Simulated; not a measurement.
# Cl_C (−1) in a 108-atom cell of SiC (P6_3mc)

Aim: the structure, spin and electronic states of Cl_C in SiC (P6_3mc) with charge −1. The model is a cell of 108 host atoms with 1 C taken out and 1 Cl put in.

Main program and level: unnamed code; plane-wave PAW DFT, r2SCAN; relaxation and single points of a defect supercell at fixed charge in a uniform background.

## Step 1: Starting point

The cell holds 108 atoms: 54 Si, 53 C and 1 Cl. Its edges and angles: a = 9.236 Å, b = 9.236 Å, c = 15.108 Å, α = 90.0°, β = 90.0°, γ = 120.0°. It derives from SiC (space group P6_3mc). Nearest the centre at fractional (0.556, 0.444, 0.542): Cl59 at 0.00 Å, Si89 at 1.89 Å, Si53 at 1.89 Å, Si101 at 1.89 Å, Si51 at 1.89 Å, C23 at 3.08 Å, C47 at 3.08 Å, C11 at 3.08 Å. The cell carries charge −1.

Screening for the image-charge correction: ε∞ = (7.09, 7.09, 7.35), ε0 = (10.43, 10.43, 10.95), computed on the host (DFPT, PBEsol, on the r2SCAN cell), and a cell off the functional's own equilibrium shifts the ionic part.

The cell's shortest repeat is 9.2 Å.

Spin is on, and the cell's moment is fixed at 2 μB.

## Step 2: Relaxing the atoms, r2SCAN

Each atom starts 0.05 Å or so off its site in a random direction: a symmetric start keeps its symmetry, and would miss off-centre moves and Jahn–Teller distortions. Forces are taken at one point at (¼, ¼, ¼). The cell holds 1 electron more than the neutral one, with a uniform background that keeps it neutral on the whole. The moment is locked at 2 μB to get this spin state; other moments, where tried, are runs of their own.

File qm1_M2.relax/input.yaml:

```yaml
crystal:
  lattice:
    - [3.07866498, 0.0, 0.0]
    - [-1.53933249, 2.66620208, 0.0]
    - [0.0, 0.0, 15.1078644]
  atoms:
    - { symbol: Si, position: [0.33333333, 0.66666667, 0.8329854] }
    - { symbol: Si, position: [0.66666667, 0.33333333, 0.3329854] }
    - { symbol: Si, position: [0.66666667, 0.33333333, 0.66650102] }
    - { symbol: Si, position: [0.33333333, 0.66666667, 0.16650102] }
    - { symbol: Si, position: [0.0, 0.0, 0.49972248] }
    - { symbol: Si, position: [0.0, 0.0, 0.99972248] }
    - { symbol: C, position: [0.0, 0.0, 0.87436694] }
    - { symbol: C, position: [0.0, 0.0, 0.37436694] }
    - { symbol: C, position: [0.33333333, 0.66666667, 0.70799668] }
    - { symbol: C, position: [0.66666667, 0.33333333, 0.20799668] }
    - { symbol: C, position: [0.66666667, 0.33333333, 0.54152848] }
    - { symbol: C, position: [0.33333333, 0.66666667, 0.04152848] }
  supercell: [3, 3, 1]
  defects: [{ substitution: { at: 58, symbol: Cl } }]
total_charge: -1
basis:
  ecutwfc: 500
  xc_grid: 2
hamiltonian:
  xc: r2scan
  pseudopotentials: { kind: paw, paw: { folder: soft_1 } }
kpoints:
  mp_grid: { grid: [1, 1, 1], shift: [0.25, 0.25, 0.25] }
magnetization:
  spin_polarized: true
  initial_magnetization: 2
  spin_locking: { lock_magnetization: hard }
scf:
  occupations: { method: fixed }
  max_iter: 60
output:
  forces: true
  charged_corrections:
    epsilon: [7.09, 7.09, 7.35]
    static_epsilon: [10.43, 10.43, 10.95]
relax:
  f_tol: 0.02
  max_steps: 80
  random_displacement: { amplitude: 0.05, seed: 1516 }
checkpoint:
  write: "../qm1_M2.relax.run"
  compress: false
  write_wavefunctions: true
  write_every: 100000
```

Launch:

```
> dft run input.yaml --threads 4 --pin off --max-ram 15073MiB --backend cpu --events-out ev --progress --plain --runs-dir out
```

Numbers of over 12 decimals in the logs are rounded to 6 here.

Log:

```text
[... repeated set-up lines and file paths are left out, and long positions are rounded to six places ...]
Warning: This run holds its total moment fixed (magnetization.spin_locking.lock_magnetization: hard) and mixes its density by anderson or broyden (scf.mixing.algorithm, typed or taken by auto). [...]
Engine: dft, x86_64-unknown-linux-gnu
Pseudopotentials: kind: paw
Pseudopotential: Si, paw, valence charge 4, recommended cutoff 500 eV (meta_gga), soft_1/Si.paw
Pseudopotential: C, paw, valence charge 4, recommended cutoff 500 eV (meta_gga), soft_1/C.paw
Pseudopotential: Cl, paw, valence charge 7, recommended cutoff 500 eV (meta_gga), soft_1/Cl.paw
Functional definition: r2SCAN
  parameter k0 = 0.174
  parameter k1 = 0.065
  parameter a1 = 4.9479
  exchange = r2scan_x(k0 = k0, k1 = k1, a1 = a1)
  correlation = r2scan_c
Crystal: 108 atoms, lattice volume = 1116.095 Å³
Basis set: ecut = 500 eV, 28399 PW (Γ), exchange–correlation on 144×144×240 points (8 copies of the dense FFT grid, shifted against one another)
Bands: 327, of which v1, the nominal top of the filled ones, is band 218 counted from 1 (217 counted from 0)
Symmetry: 1 space group operations
k-points: 1
Non-local potential: Si, projectors of the file, l = 0: 2, l = 1: 2, l = 2: 1
Non-local potential: C, projectors of the file, l = 0: 2, l = 1: 2, l = 2: 1
Non-local potential: Cl, projectors of the file, l = 0: 2, l = 1: 2, l = 2: 1
PAW form: soft (Blöchl's): semilocal exchange-correlation on the pseudo side does not see the compensation charge
PAW frozen core: Si, regenerated for the run's functional (the file was generated under x = pbe(κ = 0.804, μ = 0.219515), c = pbe(β = 0.066725))
PAW frozen core: C, regenerated for the run's functional (the file was generated under x = pbe(κ = 0.804, μ = 0.219515), c = pbe(β = 0.066725))
PAW frozen core: Cl, regenerated for the run's functional (the file was generated under x = pbe(κ = 0.804, μ = 0.219515), c = pbe(β = 0.066725))
PAW one-centre angular grid: Si, 302 points (default); XC on 160 Gauss nodes
PAW one-centre angular grid: C, 302 points (default); XC on 219 of its mesh's 2255 points in the sphere
PAW one-centre angular grid: Cl, 302 points (default); XC on 160 Gauss nodes
Initial density: superposition of atomic densities (chi_scale 0.1, normalization cell, long waves kept (reshape's long-wave potential 0.56 eV rms))
Starting moments: Σ|m| = 2 μB on 108 of 108 sites
Initial wavefunctions: pseudopotential atomic-orbital guess
Functional: x = r2scan, c = r2scan; τ floored in thin density (d = 2e-4 eV/Å³)
SCF iter   1: F=—  HF=-49025.293156 eV  |F-HF|=—  |Δ(HF+E_count)|=         —  Δρ=7.30e-2 (↑7.20e-2 ↓7.30e-2)  dr2=3.69e2  dr2_τ=7.53e0  dr2_m=1.43e-2  M=2.000 μB ∫|m|=2.001 μB  β_m=1.20  ethr=3.10e-3  ⟨swp⟩=5.0  Hψ=2246  notcnv=0  defer=202
preconditioner: auto → Resta (q_TF=auto, 2.333 Å⁻¹)  ε∞=3.8  [insulator: Δε(μ)=0.046 eV  Ē_g=13.793 eV  n_scr=244 (ndim 8)  ℏωp=23.2 eV  f_vac=0.000  ε∞_Penn≈3.8]
spin=Collinear: Resta preconditioning applied to the charge; magnetization (m = ρ↑ − ρ↓) channel mixes plain (no charge-response kernel on spin).
SCF iter   2: F=—  HF=-48957.367397 eV  |F-HF|=—  |Δ(HF+E_count)|=    6.79e1  Δρ=4.23e-2 (↑4.20e-2 ↓4.23e-2)  dr2=1.11e2  dr2_τ=4.03e-1  dr2_m=1.50e-2  M=2.000 μB ∫|m|=2.089 μB  β_m=1.20  ethr=3.10e-3  ⟨swp⟩=5.5  Hψ=1149  notcnv=0  defer=212  κ⁻¹=1.0e0(r=1)
SCF iter   3: F=—  HF=-48937.805706 eV  |F-HF|=—  |Δ(HF+E_count)|=    1.96e1  Δρ=1.84e-2 (↑1.84e-2 ↓1.77e-2)  dr2=1.55e1  dr2_τ=7.24e-2  dr2_m=4.82e-2  M=2.000 μB ∫|m|=2.260 μB  β_m=1.20  ethr=3.10e-3  ⟨swp⟩=7.5  Hψ=2512  notcnv=0  defer=214  κ⁻¹=1.0e-1(r=2)
SCF iter   4: F=—  HF=-48937.799655 eV  |F-HF|=—  |Δ(HF+E_count)|=   6.05e-3  Δρ=1.26e-2 (↑1.26e-2 ↓1.26e-2)  dr2=5.77e0  dr2_τ=2.15e-2  dr2_m=4.83e-3  M=2.000 μB ∫|m|=2.167 μB  β_m=1.20  ethr=3.10e-3  ⟨swp⟩=5.5  Hψ=1039  notcnv=0  defer=213  κ⁻¹=1.8e-2(r=3)
SCF iter   5: F=—  HF=-48938.452659 eV  |F-HF|=—  |Δ(HF+E_count)|=   6.53e-1  Δρ=6.05e-3 (↑6.05e-3 ↓5.87e-3)  dr2=1.41e0  dr2_τ=7.10e-3  dr2_m=9.86e-3  M=2.000 μB ∫|m|=2.237 μB  β_m=1.20  ethr=1.32e-3  ⟨swp⟩=5.5  Hψ=813  notcnv=0  defer=214  κ⁻¹=8.5e-4(r=4)
SCF iter   6: F=—  HF=-48938.581749 eV  |F-HF|=—  |Δ(HF+E_count)|=   1.29e-1  Δρ=4.08e-3 (↑3.90e-3 ↓4.08e-3)  dr2=6.49e-1  dr2_τ=4.33e-3  dr2_m=9.15e-3  M=2.000 μB ∫|m|=2.192 μB  β_m=1.20  ethr=3.23e-4  ⟨swp⟩=7.0  Hψ=1144  notcnv=0  defer=215  κ⁻¹=6.2e-4(r=5)
SCF iter   7: F=—  HF=-48938.667440 eV  |F-HF|=—  |Δ(HF+E_count)|=   8.57e-2  Δρ=1.98e-3 (↑1.08e-3 ↓1.98e-3)  dr2=1.40e-1  dr2_τ=4.01e-4  dr2_m=4.73e-3  M=2.000 μB ∫|m|=2.191 μB  β_m=1.20  ethr=1.49e-4  ⟨swp⟩=6.5  Hψ=1021  notcnv=0  defer=214  κ⁻¹=1.8e-4(r=6)
SCF iter   8: F=—  HF=-48938.694270 eV  |F-HF|=—  |Δ(HF+E_count)|=   2.68e-2  Δρ=1.35e-3 (↑9.21e-4 ↓1.35e-3)  dr2=7.28e-2  dr2_τ=1.60e-4  dr2_m=1.10e-3  M=2.000 μB ∫|m|=2.190 μB  β_m=1.20  ethr=3.21e-5  ⟨swp⟩=6.5  Hψ=1015  notcnv=0  defer=214  κ⁻¹=5.9e-5(r=7)
SCF iter   9: F=—  HF=-48938.696686 eV  |F-HF|=—  |Δ(HF+E_count)|=   2.42e-3  Δρ=6.17e-4 (↑6.17e-4 ↓3.59e-4)  dr2=1.35e-2  dr2_τ=5.52e-5  dr2_m=5.15e-4  M=2.000 μB ∫|m|=2.201 μB  β_m=1.20  ethr=1.67e-5  ⟨swp⟩=7.0  Hψ=913  notcnv=0  defer=214  κ⁻¹=2.0e-5(r=8)
SCF iter  10: F=—  HF=-48938.699684 eV  |F-HF|=—  |Δ(HF+E_count)|=   3.00e-3  Δρ=2.62e-4 (↑2.29e-4 ↓2.62e-4)  dr2=2.80e-3  dr2_τ=1.04e-5  dr2_m=7.41e-5  M=2.000 μB ∫|m|=2.174 μB  β_m=1.20  ethr=3.10e-6  ⟨swp⟩=4.5  Hψ=903  notcnv=0  defer=214  κ⁻¹=1.5e-5(r=8)
SCF iter  11: F=—  HF=-48938.699881 eV  |F-HF|=—  |Δ(HF+E_count)|=   1.97e-4  Δρ=1.22e-4 (↑1.22e-4 ↓1.21e-4)  dr2=5.56e-4  dr2_τ=2.15e-6  dr2_m=1.23e-5  M=2.000 μB ∫|m|=2.179 μB  β_m=1.20  ethr=6.43e-7  ⟨swp⟩=3.5  Hψ=1106  notcnv=0  defer=214  κ⁻¹=2.7e-5(r=8)
SCF iter  12: F=—  HF=-48938.700086 eV  |F-HF|=—  |Δ(HF+E_count)|=   2.05e-4  Δρ=6.00e-5 (↑6.00e-5 ↓5.66e-5)  dr2=1.15e-4  dr2_τ=5.30e-7  dr2_m=4.04e-6  M=2.000 μB ∫|m|=2.183 μB  β_m=1.20  ethr=1.28e-7  ⟨swp⟩=3.5  Hψ=890  notcnv=0  defer=214  κ⁻¹=9.0e-6(r=8)
SCF iter  13: F=—  HF=-48938.700119 eV  |F-HF|=—  |Δ(HF+E_count)|=   3.30e-5  Δρ=3.40e-5 (↑3.40e-5 ↓3.23e-5)  dr2=3.68e-5  dr2_τ=1.44e-7  dr2_m=1.39e-6  M=2.000 μB ∫|m|=2.182 μB  β_m=1.20  ethr=2.63e-8  ⟨swp⟩=4.0  Hψ=890  notcnv=0  defer=214  κ⁻¹=7.8e-6(r=8)
SCF iter  14: F=—  HF=-48938.700142 eV  |F-HF|=—  |Δ(HF+E_count)|=   2.29e-5  Δρ=1.28e-5 (↑1.19e-5 ↓1.28e-5)  dr2=5.64e-6  dr2_τ=3.02e-8  dr2_m=3.32e-7  M=2.000 μB ∫|m|=2.182 μB  β_m=1.20  ethr=2.29e-9  ⟨swp⟩=4.5  Hψ=2268  notcnv=0  κ⁻¹=9.7e-6(r=8)
[...]
SCF iter   3: F=—  HF=-48948.918902 eV  |F-HF|=—  |Δ(HF+E_count)|=   3.10e-5  Δρ=3.08e-5 (↑3.08e-5 ↓3.01e-5)  dr2=4.10e-5  dr2_τ=6.40e-8  dr2_m=2.67e-8  M=2.000 μB ∫|m|=2.309 μB  β_m=1.20  ethr=3.19e-8  ⟨swp⟩=3.0  Hψ=881  notcnv=0  defer=209  κ⁻¹=1.4e-1(r=2)
SCF iter   4: F=—  HF=-48948.918454 eV  |F-HF|=—  |Δ(HF+E_count)|=   4.48e-4  Δρ=1.32e-5 (↑1.23e-5 ↓1.32e-5)  dr2=7.33e-6  dr2_τ=1.72e-8  dr2_m=1.57e-8  M=2.000 μB ∫|m|=2.309 μB  β_m=1.20  ethr=9.41e-9  ⟨swp⟩=2.0  Hψ=773  notcnv=0  defer=209  κ⁻¹=1.8e-2(r=3)
SCF iter   5: F=—  HF=-48948.918454 eV  |F-HF|=—  |Δ(HF+E_count)|=   5.34e-7  Δρ=5.03e-6 (↑4.65e-6 ↓5.03e-6)  dr2=1.08e-6  dr2_τ=3.74e-9  dr2_m=8.58e-9  M=2.000 μB ∫|m|=2.309 μB  β_m=1.20  ethr=1.68e-9  ⟨swp⟩=2.5  Hψ=786  notcnv=0  defer=209  κ⁻¹=1.6e-3(r=4)
SCF iter   6: F=—  HF=-48948.918455 eV  |F-HF|=—  |Δ(HF+E_count)|=   2.73e-7  Δρ=2.00e-6 (↑2.00e-6 ↓1.93e-6)  dr2=1.28e-7  dr2_τ=6.51e-10  dr2_m=1.93e-9  M=2.000 μB ∫|m|=2.309 μB  β_m=1.20  ethr=2.47e-10  ⟨swp⟩=3.0  Hψ=883  notcnv=0  defer=209  κ⁻¹=1.9e-4(r=5)
SCF iter   7: F=—  HF=-48948.918455 eV  |F-HF|=—  |Δ(HF+E_count)|=   3.93e-8  Δρ=1.06e-6 (↑1.03e-6 ↓1.06e-6)  dr2=3.83e-8  dr2_τ=1.82e-10  dr2_m=5.07e-10  M=2.000 μB ∫|m|=2.309 μB  β_m=1.20  ethr=2.29e-11  ⟨swp⟩=4.0  Hψ=1860  notcnv=0  κ⁻¹=1.2e-4(r=6)
SCF iter   8: F=-48948.918455 eV  HF=-48948.918455 eV  |F-HF|=1.08e-9  |Δ(HF+E_count)|=   1.63e-8  Δρ=3.40e-7 (↑3.14e-7 ↓3.40e-7)  dr2=3.70e-9  dr2_τ=2.16e-11  dr2_m=1.54e-10  M=2.000 μB ∫|m|=2.309 μB  ethr=8.79e-12  ⟨swp⟩=4.0  Hψ=1538  notcnv=0
SCF 17 converged in 8 iterations: F = -48948.918455 eV  dr2 = 3.70e-9
relax step  17: F+E_penalty+E_count = -48948.91845481 eV  Δ(F+E_penalty+E_count) = -2.552e-4 eV  max|allowed force component| = 8.258e-3 eV/Å  Δτ_max = 0.0022 Å  (8 SCF iters, accepted)
NSCF: frozen V_eff on 1 k-points
the band table was solved once a step of the walk had ended and its energy, with any forces and stress, was formed, with the checks that follow a solve (3476 applications of the Hamiltonian). They found nothing against the state; [...]
iter 1 solved again at ethr=1.00e-12 eV; its pass at ethr=3.10e-3 eV (dr2=3.71e-9 eV) is discarded
SCF iter   1: F=—  HF=-48948.918455 eV  |F-HF|=—  |Δ(HF+E_count)|=         —  Δρ=3.40e-7 (↑3.14e-7 ↓3.40e-7)  dr2=3.73e-9  dr2_τ=2.16e-11  dr2_m=1.54e-10  M=2.000 μB ∫|m|=2.309 μB  β_m=1.20  ethr=1.00e-12  ⟨swp⟩=2.5  Hψ=2179  notcnv=0
SCF iter   2: F=-48948.918455 eV  HF=-48948.918455 eV  |F-HF|=7.06e-10  |Δ(HF+E_count)|=   1.23e-9  Δρ=2.32e-7 (↑2.30e-7 ↓2.32e-7)  dr2=1.99e-9  dr2_τ=9.84e-12  dr2_m=1.13e-11  M=2.000 μB ∫|m|=2.309 μB  ethr=1.00e-12  ⟨swp⟩=2.5  Hψ=1099  notcnv=0
SCF 18 converged in 2 iterations: F = -48948.918455 eV  dr2 = 1.99e-9
NSCF: frozen V_eff on 1 k-points
the band table was solved once a step of the walk had ended and its energy, with any forces and stress, was formed, with the checks that follow a solve (2124 applications of the Hamiltonian). They found nothing against the state; [...]
SCF converged after 2 iterations
Stability not checked: this state was not tested for a lower state beside it, because the mixer in use, unlike msr1, does not test its closes by its own steps (another_mixer; see scf.mixing.algorithm and scf.lower_state_search)
Magnetization: 2.0000 μB (219.0000 up, 217.0000 down)
Absolute magnetization: 2.3154 μB (∫|ρ↑−ρ↓|, with the PAW one-centre terms)
Spin contamination: 0.0430 ħ² per cell (⟨S²⟩ above its minimum at these occupations)
Per-site moments (μB) at R_I (Å): [(0.00104087, 0.771090), (0.00238806, 0.768584), (0.0013846, 0.766347), [... 105 left out ...]
Free energy (F): -48948.918455 eV
Harris-Foulkes:  -48948.918455 eV  (|F-HF|=7.06e-10)
Internal energy: -48948.918455 eV  (E = F + TS)
E sigma→0 (E₀):  -48948.918455 eV
Fermi energy:    12.264392 (↑ 12.296101, ↓ 11.565380) eV
--- Per-component energies (eV) ---
  E_band       = 1400.100733
  E_kinetic    = 7319.054785
  E_local      = -5176.973343  (includes V_loc(G=0)·N_el)
  E_nonlocal   = 2395.011110
  E_hartree    = 1758.570762
  E_xc         = -5553.889404
  E_vxc        = -6454.110276  (∫ρ·V_xc dr)
  E_paw        = -34041.915319  (= ΣΔE_a)
  E_vpaw       = -501.253755  (= ΣTr[D̂ρ^β])
  E_aug_tail   = 0.000814  (compensation charges beyond the density's cutoff)
  E_vtau       = 301.229771  (kinetic-family band-sum trace: ∫τ·v_τ [+ j·A + Jᵃ·Aᵃ] dr)
  E_ewald      = -15643.201050
  E_core_change = -5.576810  (= ΣΔE_core)
  E_smearing   = -0.000000  (= −TS)
  E_closure    = -0.000000  (closes the sum)
  E_deformation_potential = -18.168546  (in the stress; not in F)
  Σ components = -48948.918455   (vs F -48948.918455, Δ=0.00e0)
--- Forces (eV/Å), atoms counted from 1 ---
  atom   1  Si    -0.00019065     0.00117536    -0.00026599
  atom   2  Si     0.00050388    -0.00012529    -0.00029009
  [... 8 atoms left out ...]
  atom  11  C      0.00164092     0.00283488     0.00042461
  [... 11 atoms left out ...]
  atom  23  C     -0.00341861    -0.00097685    -0.00000208
  [... 23 atoms left out ...]
  atom  47  C     -0.00374316     0.00040868    -0.00000976
  [... 3 atoms left out ...]
  atom  51  Si    -0.00208168     0.00139243     0.00459333
  [... 1 atom left out ...]
  atom  53  Si    -0.00693873    -0.00826443    -0.00320133
  [... 5 atoms left out ...]
  atom  59  Cl     0.00601428    -0.00628728     0.00663351
  [... 11 atoms left out ...]
  atom  71  C     -0.00202957     0.00727071    -0.00231533
  [... 17 atoms left out ...]
  atom  89  Si     0.00627571    -0.00317501    -0.00083656
  [... 11 atoms left out ...]
  atom 101  Si     0.00254616     0.00692074    -0.00251560
  [... 5 atoms left out ...]
  atom 107  C     -0.00037252     0.00225680    -0.00035125
  [... 1 atom left out ...]
  max |Σ_I F_I| component: 3.53e-2 eV/Å
--- Charged-cell corrections in eV (Makov–Payne, q = -1.000 e, ε = [10.430, 10.430, 10.950]) ---
  F (periodic)     = -48948.918455  (uncorrected; the corrections below are reported, never added to it)
  E_corr1          = +0.166523  (monopole, q²α_M/2ε̄L, of the cell on which ε is isotropic)
  F Makov-Payne    = -48948.751932  (F + E_corr1; no measured alignment; for a localised charge, not one spread in a band: unchecked)
  no potential alignment in this run, which stands beside a crystal: run the host's input off dft write-host-input, and read the two finished runs by dft place-levels (neither reads a slab, a wire or a sheet, whose cell leaves a vacuum)
--- Band table (eV) ---
  k-point 0 ↑: bands = ["-9.4553", "-6.4261", "-6.1363", "-5.9899", [... 319 left out ...] "18.2032", "18.2401", "18.2426", "18.2814"]
  k-point 0 ↓: bands = ["-9.4166", "-6.3916", "-6.1070", "-5.9470", [... 319 left out ...] "18.2313", "18.2704", "18.2770", "18.3140"]
--- Relaxed structure (17 steps of the walk, 16 accepted, 0 SCFs on fresh bases) ---
  F+E_penalty+E_count = -48948.91845481 eV   max|allowed force component| = 8.258e-3 eV/Å
  atoms:
    - { symbol: Si, position: [0.111566, 0.220902, 0.833700] }
    - { symbol: Si, position: [0.219375, 0.109145, 0.330026] }
    [... 8 atoms left out ...]
    - { symbol: C, position: [0.220185, 0.108734, 0.541858] }
    [... 11 atoms left out ...]
    - { symbol: C, position: [0.218378, 0.444123, 0.541245] }
    [... 23 atoms left out ...]
    - { symbol: C, position: [0.548926, 0.105740, 0.543786] }
    [... 3 atoms left out ...]
    - { symbol: Si, position: [0.555705, 0.444315, 0.709716] }
    [... 1 atom left out ...]
    - { symbol: Si, position: [0.292515, 0.314336, 0.491626] }
    [... 5 atoms left out ...]
    - { symbol: Cl, position: [0.554036, 0.445770, 0.542010] }
    [... 11 atoms left out ...]
    - { symbol: C, position: [0.554887, 0.780872, 0.541348] }
    [... 17 atoms left out ...]
    - { symbol: Si, position: [0.700769, 0.297906, 0.486435] }
    [... 11 atoms left out ...]
    - { symbol: Si, position: [0.684999, 0.707039, 0.491690] }
    [... 5 atoms left out ...]
    - { symbol: C, position: [0.890868, 0.779326, 0.541790] }
    [... 1 atom left out ...]
```

Run time: 8.6 min. Hardware: 4 threads of Intel Xeon 6975P-C (Granite Rapids), shared host; peak memory 5.4 GiB.

The steps of the relaxation:

```
step  energy less that of the first step (eV)  largest force component (eV/Å)
   1                                   0.0000                          9.7106
   2                                  -6.3525                          4.6305
   3                                  -9.2858                          2.0205
   4                                 -10.0026                          0.6058
   5                                 -10.0371                          0.5948
   6                                 -10.0889                          0.7859
   7                                 -10.1753                          0.0880
   8                                 -10.1801                          0.1016
   9                                 -10.1865                          0.1745
  10                                  -9.8833                          1.5419
  11                                 -10.1926                          0.1650
  12                                 -10.2018                          0.1694
  13                                 -10.2113                          0.1501
  14                                 -10.2154                          0.0669
  15                                 -10.2176                          0.0374
  16                                 -10.2181                          0.0274
  17                                 -10.2183                          0.0083
```

Relaxation step 10 was tried and not accepted.

The atoms that moved most (Å, from the sites as typed, ahead of the random displacement, the mean shift of all atoms taken out):

```
 atom      dx      dy      dz  length
 Si51   0.005   0.001   0.655   0.655
 Si89   0.481  -0.281  -0.199   0.592
Si101  -0.014   0.325  -0.120   0.347
 Si53  -0.287  -0.149  -0.121   0.345
  C93   0.053   0.035   0.013   0.065
  C47  -0.034  -0.040   0.036   0.064
 Si77  -0.009   0.056  -0.023   0.061
 Si17  -0.051  -0.022  -0.024   0.061
```

The largest force component ends at 0.0083 eV/Å, within the tolerance of 0.02 eV/Å. The energy fell by 10.22 eV, counted from the randomly displaced start.

Neighbours of Cl59 at the end:

```
 atom  distance (Å)
Si101         2.224
 Si53         2.226
 Si89         2.501
 Si51         2.534
  C71         3.091
  C23         3.093
 C107         3.096
  C11         3.098
  C57         3.098
  C95         3.114
  C47         3.117
  C93         3.125
  C45         3.128
 C104         3.130
  C56         3.137
  C92         3.143
```

Among the atoms that came to bonding distance: Si89–Si17 2.56 Å (from 3.08); Si89–Si77 2.56 Å (from 3.08).

(Part 1 of 2 ends here.)

[Logs are printed without paths, hosts, clocks, repeated set-up lines and the standing remarks that a program may print on its own settings, such as how far it seeks lower states.]

[Hosts, paths, dates, database ids (printed as entryN), source tags and the programs' standing remarks are cut or masked in the printed files.]

[A defect's name tells the site on which it was built; relaxed atoms can leave that site.]

[For some hosts the program warned that the k-mesh of the response run may be too coarse for force constants and the static dielectric constant; such warnings are not shown here.]
